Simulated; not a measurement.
# A ladder of settings on liquid hydrogen fluoride at 293 K (112 atoms)

One fixed geometry of liquid hydrogen fluoride at 293 K (112 atoms) is solved on a ladder of settings. A setting counts as converged where the r.m.s. difference of forces stays under 1 % of the r.m.s. force.

Method: Kohn-Sham DFT, PBE, PAW (set soft_2), plane waves.

**Experiments to compare with.** Intramolecular bond length from neutron diffraction on liquid DF at 293 K by Deraman et al. (1985), quoted for comparison with the model (as quoted in “Towards an effective potential for the monomer, dimer, hexamer, solid   and liquid forms of hydrogen fluoride”, 1999, arxiv:cond-mat/9903051): nearest F–H distance 0.958 Å at 293 K; nearest F–F distance 2.56 Å at 293 K.

### 1. Set-up

The cell holds 112 atoms: 56 F and 56 H. Cell: a = 12.256 Å, b = 12.256 Å, c = 12.256 Å, α = 90.0°, β = 90.0°, γ = 90.0°. 56 hydrogen fluoride placed at random, at 1.01 g/cm³; overlaps pushed apart, then 10 ps at 393 K with a harmonic two-site HF with charges of 0.5 e and a 12-6 site on F. Snapshot after 20 ps at 293 K and fixed volume. The starting density is a measured one.

Before any run, some limits are plain. The network of bonds at the start is that of the classical potential that made the cell, and needn't be the one that DFT or experiment would give. The Brillouin zone is sampled at Γ only, in a cell whose shortest periodic width is 12 Å.

### 2. Plane-wave single point

This run is the reference for what follows, at a cutoff of 420 eV.

File input.yaml:

```yaml
crystal:
  lattice:
    - [12.25582, 0.0, 0.0]
    - [0.0, 12.25582, 0.0]
    - [0.0, 0.0, 12.25582]
  atoms:
    - { symbol: F, position: [0.3437, 0.42574, 0.29858] }
    - { symbol: H, position: [0.3709, 0.48259, 0.25067] }
    - { symbol: F, position: [0.15411, 0.68442, 0.19298] }
    - { symbol: H, position: [0.11148, 0.62196, 0.21447] }
    - { symbol: F, position: [0.7497, 0.74594, 0.55967] }
    - { symbol: H, position: [0.71007, 0.81694, 0.55949] }
    - { symbol: F, position: [0.64711, 0.50375, 0.95775] }
    - { symbol: H, position: [0.6686, 0.57868, 0.94424] }
    - { symbol: F, position: [0.97173, 0.81388, 0.08885] }
    - { symbol: H, position: [0.96172, 0.74331, 0.05217] }
    - { symbol: F, position: [0.98272, 0.49137, 0.58036] }
    - { symbol: H, position: [0.91728, 0.52213, 0.60921] }
    - { symbol: F, position: [0.09864, 0.70857, 0.44759] }
    - { symbol: H, position: [0.02827, 0.69003, 0.42228] }
    - { symbol: F, position: [0.24221, 0.26573, 0.32092] }
    - { symbol: H, position: [0.2933, 0.32794, 0.31024] }
    - { symbol: F, position: [0.5953, 0.08305, 0.62204] }
    - { symbol: H, position: [0.56917, 0.14917, 0.66216] }
    - { symbol: F, position: [0.86033, 0.26264, 0.53048] }
    - { symbol: H, position: [0.86024, 0.20151, 0.58178] }
    - { symbol: F, position: [0.32039, 0.45026, 0.80241] }
    - { symbol: H, position: [0.28784, 0.39654, 0.84742] }
    - { symbol: F, position: [0.90344, 0.44913, 0.99771] }
    - { symbol: H, position: [0.86385, 0.39519, 0.95751] }
    - { symbol: F, position: [0.8068, 0.54723, 0.28133] }
    - { symbol: H, position: [0.80961, 0.4762, 0.3149] }
    - { symbol: F, position: [0.64669, 0.9083, 0.58632] }
    - { symbol: H, position: [0.63171, 0.98343, 0.58177] }
    - { symbol: F, position: [0.94154, 0.13684, 0.81931] }
    - { symbol: H, position: [0.00174, 0.12615, 0.86312] }
    - { symbol: F, position: [0.1439, 0.88959, 0.90964] }
    - { symbol: H, position: [0.17026, 0.84511, 0.97216] }
    - { symbol: F, position: [0.2044, 0.78462, 0.04865] }
    - { symbol: H, position: [0.19721, 0.73599, 0.11162] }
    - { symbol: F, position: [0.68858, 0.67149, 0.12454] }
    - { symbol: H, position: [0.65279, 0.62262, 0.17569] }
    - { symbol: F, position: [0.11291, 0.16844, 0.40581] }
    - { symbol: H, position: [0.16132, 0.21748, 0.37342] }
    - { symbol: F, position: [0.17314, 0.96119, 0.23214] }
    - { symbol: H, position: [0.16469, 0.91519, 0.2957] }
    - { symbol: F, position: [0.79463, 0.77949, 0.79022] }
    - { symbol: H, position: [0.86942, 0.79041, 0.81438] }
    - { symbol: F, position: [0.90088, 0.98739, 0.14137] }
    - { symbol: H, position: [0.93319, 0.9264, 0.10219] }
    - { symbol: F, position: [0.83197, 0.9303, 0.40429] }
    - { symbol: H, position: [0.87207, 0.99821, 0.41073] }
    - { symbol: F, position: [0.34383, 0.16055, 0.94852] }
    - { symbol: H, position: [0.36229, 0.08901, 0.92208] }
    - { symbol: F, position: [0.35997, 0.80435, 0.81324] }
    - { symbol: H, position: [0.35741, 0.72791, 0.8228] }
    - { symbol: F, position: [0.28018, 0.33486, 0.95706] }
    - { symbol: H, position: [0.30137, 0.25735, 0.96192] }
    - { symbol: F, position: [0.7975, 0.32172, 0.90089] }
    - { symbol: H, position: [0.7524, 0.25472, 0.9057] }
    - { symbol: F, position: [0.37959, 0.62725, 0.82002] }
    - { symbol: H, position: [0.36618, 0.55468, 0.79763] }
    - { symbol: F, position: [0.17827, 0.08224, 0.09774] }
    - { symbol: H, position: [0.17517, 0.02992, 0.15206] }
    - { symbol: F, position: [0.69721, 0.17309, 0.93532] }
    - { symbol: H, position: [0.67276, 0.11442, 0.98434] }
    - { symbol: F, position: [0.07803, 0.11224, 0.9325] }
    - { symbol: H, position: [0.12243, 0.10455, 0.99621] }
    - { symbol: F, position: [0.52093, 0.9084, 0.22562] }
    - { symbol: H, position: [0.59127, 0.89574, 0.25948] }
    - { symbol: F, position: [0.94655, 0.07661, 0.42462] }
    - { symbol: H, position: [0.01556, 0.118, 0.41679] }
    - { symbol: F, position: [0.67317, 0.02414, 0.03404] }
    - { symbol: H, position: [0.70081, 0.9509, 0.02815] }
    - { symbol: F, position: [0.72849, 0.84081, 0.0388] }
    - { symbol: H, position: [0.71365, 0.76696, 0.06173] }
    - { symbol: F, position: [0.68652, 0.87865, 0.31368] }
    - { symbol: H, position: [0.75551, 0.88191, 0.35455] }
    - { symbol: F, position: [0.34867, 0.48168, 0.51311] }
    - { symbol: H, position: [0.27358, 0.46913, 0.52228] }
    - { symbol: F, position: [0.67308, 0.66184, 0.85719] }
    - { symbol: H, position: [0.72293, 0.70618, 0.82119] }
    - { symbol: F, position: [0.95777, 0.62902, 0.02363] }
    - { symbol: H, position: [0.93993, 0.55033, 0.02421] }
    [... 28 atom lines left out ...]
    - { symbol: F, position: [0.83164, 0.59983, 0.63026] }
    - { symbol: H, position: [0.79683, 0.66606, 0.6003] }
    - { symbol: F, position: [0.37858, 0.58529, 0.19825] }
    - { symbol: H, position: [0.36859, 0.662, 0.21374] }
    - { symbol: F, position: [0.17267, 0.86606, 0.39063] }
    - { symbol: H, position: [0.15387, 0.79735, 0.4241] }
kpoints:
  mp_grid: { grid: [1, 1, 1] }
hamiltonian:
  xc: pbe
scf:
  occupations: { method: fermi_dirac, width: 0.05 }
output:
  forces: true
  stress: true
  populations: intrinsic
  dos:
    method: { smearing: { sigma: 0.08 } }
    de: 0.1
    projected: { site_lists: { F: [F], H: [H] } }
  eigenvalues: true
  write_density: true
  write_potential: true
  volumetric_format: npy
  elf: true
```

Command:

```
> dft run input.yaml --threads 8 --pin off --max-ram 15872MiB --backend cpu --events-out ev --progress --plain --runs-dir out
```

Numbers of over 12 decimals in the logs are rounded to 6 here.

What it wrote:

```text
Engine: dft, x86_64-unknown-linux-gnu
Pseudopotentials: kind: paw
Pseudopotential: F, paw, valence charge 7, recommended cutoff 420 eV (normal), F.paw
Pseudopotential: H, paw, valence charge 1, recommended cutoff 420 eV (normal), H.paw
Functional definition: PBE
  parameter kappa = 0.804
  parameter beta = 0.066725
  exchange = pbe_x(kappa = kappa, mu = beta*pi^2/3)
  correlation = pbe_c(beta = beta)
Crystal: 112 atoms, lattice volume = 1840.887 Å³
Basis set: ecut = 420 eV, 36041 PW (Γ), exchange–correlation on 180×180×180 points (8 copies of the dense FFT grid, shifted against one another)
Bands: 336, of which v1, the nominal top of the filled ones, is band 224 counted from 1 (223 counted from 0)
Symmetry: 1 space group operations
Space group: P1 (ITA 1), of the structure as read, at distance tolerance 1.2e-4 Å
k-points: 1
Non-local potential: F, projectors of the file, l = 0: 2, l = 1: 2, l = 2: 1
Non-local potential: H, projectors of the file, l = 0: 2, l = 1: 1
PAW form: soft (Blöchl's): semilocal exchange-correlation on the pseudo side does not see the compensation charge
PAW one-centre angular grid: F, 110 points (default); XC on 64 Gauss nodes
PAW one-centre angular grid: H, 110 points (default); XC on 64 Gauss nodes
Initial density: superposition of atomic densities (neutral atoms: chi_scale 0, normalization atom), corrected by the library's trained network
Initial wavefunctions: pseudopotential atomic-orbital guess
Functional: x = pbe(κ = 0.804, μ = 0.219515), c = pbe(β = 0.066725)
SCF iter   1: F=—  HF=-46167.609137 eV  |F-HF|=—  |Δ(HF+E_count)|=         —  Δρ=3.95e-3  dr2=2.47e-1  ethr=1.77e-3  ⟨swp⟩=5.0  Hψ=1263  notcnv=0  defer=95
preconditioner: auto → Resta (q_TF=auto, 2.156 Å⁻¹)  ε∞=1.9  [insulator: Δε(μ)=7.529 eV  Ē_g=19.732 eV  σ=0.050 eV  W_gap=1.00  n_scr=304 (ndim 8)  ℏωp=18.3 eV  f_vac=0.499  D(μ)=0.00/eV (n_scr^D=0)  ε∞_Penn≈1.9  vacuum switching on, ρ_ref=2.8e-2 e/Å³]
SCF iter   2: F=—  HF=-46167.532575 eV  |F-HF|=—  |Δ(HF+E_count)|=   7.66e-2  Δρ=1.73e-3  dr2=4.19e-2  ethr=5.52e-5  ⟨swp⟩=2.0  Hψ=534  notcnv=0  defer=105
SCF iter   3: F=—  HF=-46167.528264 eV  |F-HF|=—  |Δ(HF+E_count)|=   4.31e-3  Δρ=6.53e-4  dr2=6.98e-3  ethr=9.36e-6  ⟨swp⟩=2.0  Hψ=462  notcnv=0  defer=105
SCF iter   4: F=—  HF=-46167.527759 eV  |F-HF|=—  |Δ(HF+E_count)|=   5.04e-4  Δρ=1.99e-4  dr2=3.44e-4  ethr=1.56e-6  ⟨swp⟩=2.0  Hψ=443  notcnv=0  defer=105
SCF iter   5: F=—  HF=-46167.527774 eV  |F-HF|=—  |Δ(HF+E_count)|=   1.47e-5  Δρ=6.87e-5  dr2=4.00e-5  ethr=7.68e-8  ⟨swp⟩=3.0  Hψ=512  notcnv=0  defer=105
SCF iter   6: F=—  HF=-46167.531015 eV  |F-HF|=—  |Δ(HF+E_count)|=   3.24e-3  Δρ=1.78e-5  dr2=2.00e-6  ethr=8.94e-9  ⟨swp⟩=2.0  Hψ=560  notcnv=0  defer=105
SCF iter   7: F=—  HF=-46167.531015 eV  |F-HF|=—  |Δ(HF+E_count)|=   1.77e-7  Δρ=4.93e-6  dr2=2.01e-7  ethr=4.47e-10  ⟨swp⟩=2.0  Hψ=455  notcnv=0  defer=105
SCF iter   8: F=-46167.531015 eV  HF=-46167.531015 eV  |F-HF|=1.94e-8  |Δ(HF+E_count)|=   2.72e-8  Δρ=1.67e-6  dr2=2.79e-8  ethr=2.23e-11  ⟨swp⟩=23.0  Hψ=3535  notcnv=0
SCF 1 converged in 8 iterations: F = -46167.531015 eV  dr2 = 2.79e-8
  greatest PAW one-centre occupation: 0.930 electrons in one spin orbital (limit 2), on the F atom at site 24 (counted from 0), in its partial waves of l = 0
WARN: The output density's exchange-correlation potential varies sharply where the density is thin. Do not read a vacuum level from v_tot or v_xc, or from such a field of the output density. On a cell that repeats whose density bears no net charge and no dipole along the vacuum's axis use v_es (v_loc + v_h of the components); [...]
SCF converged after 8 iterations
Free energy (F): -46167.531015 eV
Harris-Foulkes:  -46167.531015 eV  (|F-HF|=1.94e-8)
Internal energy: -46167.531015 eV  (E = F + TS)
E sigma→0 (E₀):  -46167.531015 eV
Fermi energy:    -2.384344 eV
--- Per-component energies (eV) ---
  E_band       = -5894.186254
  E_kinetic    = 12310.877504
  E_local      = -61631.959774  (includes V_loc(G=0)·N_el)
  E_nonlocal   = 4223.940590
  E_hartree    = 24645.455611
  E_xc         = -4927.144146
  E_vxc        = -6319.665192  (∫ρ·V_xc dr)
  E_paw        = -11287.238821  (= ΣΔE_a)
  E_vpaw       = -3768.373473  (= ΣTr[D̂ρ^β])
  E_aug_tail   = 0.058636  (compensation charges beyond the density's cutoff)
  E_ewald      = -9501.520615
  E_smearing   = -0.000000  (= −TS)
  E_closure    = -0.000000  (closes the sum)
  Σ components = -46167.531015   (vs F -46167.531015, Δ=0.00e0)
--- Forces (eV/Å), atoms counted from 1 ---
  atom   1  F      0.37380758    -0.23921066     0.30579200
  atom   2  H     -0.39725801     0.30672340    -0.00665664
  atom   3  F      0.05169857    -0.00647212     1.54787185
  atom   4  H     -0.11106643    -0.82320909    -0.53276110
  atom   5  F     -0.84993333     1.46386390    -1.28988762
  atom   6  H      0.21803728    -0.23686615     0.45229171
  atom   7  F      0.03351587    -0.48213736     0.96595366
  atom   8  H     -0.19838982    -0.31360078    -0.68124811
  atom   9  F      0.17746086    -0.13014991    -0.11832963
  atom  10  H     -0.08696512     0.20427612     0.30596603
  atom  11  F     -0.39135604    -0.85476175     0.00721104
  atom  12  H     -0.88939512     1.05794886     0.00513719
  atom  13  F      1.23396934    -0.82388715     1.33520446
  atom  14  H     -1.05758754    -0.26959842    -0.59292206
[...]
atom 111  F      0.91115900     1.44130757     0.46002943
  atom 112  H     -0.66677997    -0.55974874    -0.22839455
  max |Σ_I F_I| component: 1.20e-4 eV/Å
--- Stress (GPa, compression-positive) ---
        3.574466       1.065500       0.253956
        1.065500       4.390137      -1.181032
        0.253956      -1.181032       2.747982
  P = ⅓ Tr σ = 3.5709 GPa (35.709 kbar)
--- Band table (eV) ---
  k-point 0: bands = ["-28.5992", "-28.4672", "-28.4119", "-28.3904", [... 320 levels ...], "9.0427", "9.0999", "9.1257", "9.1567", "9.2550", "9.2735", "9.2872", "9.2999", "9.3625", "9.3981", "9.4284", "9.4586"]
--- intrinsic populations: 112 sites ---
  site symbol       q [e]
     0      F      7.4638
     1      H      0.5173
     2      F      7.4447
[...]
111      H      0.5199
  spilling = -0.000000 (of n_electrons = 448.000000)
```

Elapsed: 4.3 s, on 8 threads of AMD EPYC 9R45, shared host; peak memory 2.2 GiB; 30 s of CPU time.

The program notes that the exchange-correlation potential is rough where the density is thin.

Read from the output:

| Quantity | Value |
| --- | --- |
| free energy | -46167.5310 eV |
| free energy per atom | -412.2101 eV/atom |
| SCF cycles | 8 |
| pressure | 3.571 GPa |
| r.m.s. force component | 0.7956 eV/Å |
| longest force | 3.761 eV/Å |
| Fermi energy | -2.384 eV |
| gap (highest filled to lowest empty level) | 7.415 eV |

The r.m.s. force component of 0.80 eV/Å and the pressure of 3.6 GPa set the scale for the differences below.

### 3. Own harder PAW set (1050 eV)

Another set of potentials is tried, to see how much of the result hangs on them. Both sets freeze the same number of core electrons. Besides, the cutoff goes from 420 to 1050 eV.

This step: Kohn-Sham DFT, PBE, PAW (dft set), plane waves.

input.yaml, the sections that differ from step 2:

```yaml
hamiltonian:
  xc: pbe
  pseudopotentials: { kind: paw, source: dft }
output:
  forces: true
  stress: true
  populations: true
  dos:
    method: { smearing: { sigma: 0.08 } }
    de: 0.1
    projected: { site_lists: { F: [F], H: [H] } }
  eigenvalues: true
# crystal, kpoints, scf: as in step 2
```

What it wrote:

```text
[...]
Crystal: 112 atoms, lattice volume = 1840.887 Å³
Basis set: ecut = 1050 eV, 142081 PW (Γ), exchange–correlation on 270×270×270 points (8 copies of the dense FFT grid, shifted against one another)
Bands: 336, of which v1, the nominal top of the filled ones, is band 224 counted from 1 (223 counted from 0)
Symmetry: 1 space group operations
[...]
k-points: 1
[...]
SCF iter   1: F=—  HF=-46188.527069 eV  |F-HF|=—  |Δ(HF+E_count)|=         —  Δρ=8.07e-2  dr2=7.02e1  ethr=3.10e-3  ⟨swp⟩=5.0  Hψ=1549  notcnv=0  defer=55
[...]
SCF iter   9: F=—  HF=-46168.417323 eV  |F-HF|=—  |Δ(HF+E_count)|=   4.28e-8  Δρ=4.87e-6  dr2=2.00e-7  ethr=2.23e-11  ⟨swp⟩=19.0  Hψ=2759  notcnv=0
SCF iter  10: F=-46168.417323 eV  HF=-46168.417323 eV  |F-HF|=1.63e-8  |Δ(HF+E_count)|=   3.81e-8  Δρ=1.72e-6  dr2=2.42e-8  ethr=2.23e-11  ⟨swp⟩=4.0  Hψ=957  notcnv=0
SCF 1 converged in 10 iterations: F = -46168.417323 eV  dr2 = 2.42e-8
[...]
SCF converged after 10 iterations
Free energy (F): -46168.417323 eV
[...]
Internal energy: -46168.417323 eV  (E = F + TS)
E sigma→0 (E₀):  -46168.417323 eV
Fermi energy:    -2.399491 eV
[...]
Σ components = -46168.417323   (vs F -46168.417323, Δ=0.00e0)
--- Forces (eV/Å), atoms counted from 1 ---
  atom   1  F      0.39079739    -0.20507887     0.27695969
  atom   2  H     -0.41654731     0.26568947     0.02808946
  atom   3  F      0.02129555    -0.04941490     1.55969214
  atom   4  H     -0.07162959    -0.76801059    -0.55043787
[...]
atom 112  H     -0.66364435    -0.52306531    -0.25063203
  max |Σ_I F_I| component: 2.14e-5 eV/Å
--- Stress (GPa, compression-positive) ---
        3.506940       1.040673       0.252394
        1.040673       4.263406      -1.164991
        0.252394      -1.164991       2.698507
  P = ⅓ Tr σ = 3.4896 GPa (34.896 kbar)
--- Band table (eV) ---
[...]
--- Löwdin populations: 112 sites ---
  site symbol       q [e]
     0      F      7.4139
     1      H      0.5136
     2      F      7.3947
[...]
111      H      0.5158
  spilling = 0.006895 (of n_electrons = 448.000000)
```

Elapsed: 15 s, on 8 threads; peak memory 7 GiB; 1.8 min of CPU time.

Keys that differ from the reference: hamiltonian.pseudopotentials.kind = "paw" and hamiltonian.pseudopotentials.source = "dft".

Forces differ from the reference by 30 meV/Å r.m.s., 3.8 % of their size; the pressure by -0.081 GPa. It took 15 s and 10 cycles; the reference's time can't be set against it, since the two runs asked for unlike analyses.

### 4. RPW86 exchange with PBE correlation+rVV10

The model changes to rPW86 exchange with PBE correlation+rVV10: the semilocal functional is swapped along with the treatment of dispersion, so the differences belong to both.

This step: Kohn-Sham DFT, rPW86 exchange with PBE correlation+rVV10, PAW (set soft_2), plane waves.

input.yaml, the sections that differ from step 3:

```yaml
hamiltonian:
  xc: { exchange: rpw86, correlation: pbe }
  dispersion: rvv10
output:
  forces: true
  stress: true
  populations: intrinsic
  dos:
    method: { smearing: { sigma: 0.15 } }
    de: 0.1
    projected: { site_lists: { F: [F], H: [H] } }
  eigenvalues: true
# crystal, kpoints, scf: as in step 3
```

What it wrote:

```text
[...]
Crystal: 112 atoms, lattice volume = 1840.887 Å³
Basis set: ecut = 420 eV, 36041 PW (Γ), exchange–correlation on 192×192×192 points (8 copies of the dense FFT grid, shifted against one another)
Bands: 336, of which v1, the nominal top of the filled ones, is band 224 counted from 1 (223 counted from 0)
Symmetry: 1 space group operations
[...]
k-points: 1
[... 3 lines on functional and potentials left out ...]
rVV10 density: all electrons in the spheres
[...]
SCF iter   1: F=—  HF=-46502.551733 eV  |F-HF|=—  |Δ(HF+E_count)|=         —  Δρ=7.56e-3  dr2=4.75e-1  ethr=1.77e-3  ⟨swp⟩=5.0  Hψ=1259  notcnv=0  defer=99
[...]
SCF iter   7: F=—  HF=-46502.580594 eV  |F-HF|=—  |Δ(HF+E_count)|=   1.89e-6  Δρ=5.88e-6  dr2=3.24e-7  ethr=6.19e-10  ⟨swp⟩=3.0  Hψ=459  notcnv=0  defer=105
SCF iter   8: F=-46502.580594 eV  HF=-46502.580594 eV  |F-HF|=2.51e-8  |Δ(HF+E_count)|=   2.16e-7  Δρ=2.31e-6  dr2=5.01e-8  ethr=2.23e-11  ⟨swp⟩=21.0  Hψ=2622  notcnv=0
SCF 1 converged in 8 iterations: F = -46502.580594 eV  dr2 = 5.01e-8
[...]
SCF converged after 8 iterations
Free energy (F): -46502.580594 eV
[...]
Internal energy: -46502.580594 eV  (E = F + TS)
E sigma→0 (E₀):  -46502.580594 eV
Fermi energy:    -2.517323 eV
[...]
Σ components = -46502.580594   (vs F -46502.580594, Δ=0.00e0)
--- Forces (eV/Å), atoms counted from 1 ---
  atom   1  F      0.36483349    -0.25353761     0.40442424
  atom   2  H     -0.34649854     0.35674970    -0.05096147
  atom   3  F      0.08854926     0.06603904     1.58700143
  atom   4  H     -0.18049916    -0.89300585    -0.46831266
[...]
atom 112  H     -0.63467857    -0.58811421    -0.19031858
  max |Σ_I F_I| component: 3.05e-4 eV/Å
--- Stress (GPa, compression-positive) ---
        3.489654       1.194461       0.278321
        1.194462       4.624373      -1.269143
        0.278322      -1.269142       2.631293
  P = ⅓ Tr σ = 3.5818 GPa (35.818 kbar)
--- Band table (eV) ---
[...]
--- intrinsic populations: 112 sites ---
  site symbol       q [e]
     0      F      7.4634
     1      H      0.5180
     2      F      7.4441
[...]
111      H      0.5196
  spilling = 0.000000 (of n_electrons = 448.000000)
```

Elapsed: 7.7 s, on 8 threads; peak memory 2.7 GiB.

Keys that differ from the reference: hamiltonian.dispersion = "rvv10", hamiltonian.xc removed, hamiltonian.xc.correlation = "pbe" and hamiltonian.xc.exchange = "rpw86".

Forces differ from the reference by 49 meV/Å r.m.s., 6.1 % of their size; the gap by -0.11 eV. It took 7.7 s and 8 cycles; the reference's time can't be set against it, since the two runs asked for unlike analyses.

(Part 1 of 3 ends here.)

[Logs are printed without paths, hosts, clocks, repeated set-up lines and the standing remarks that a program may print on its own settings, such as how far it seeks lower states.]

[Hosts, paths, dates, database ids (printed as entryN), source tags and the programs' standing remarks are cut or masked in the printed files.]
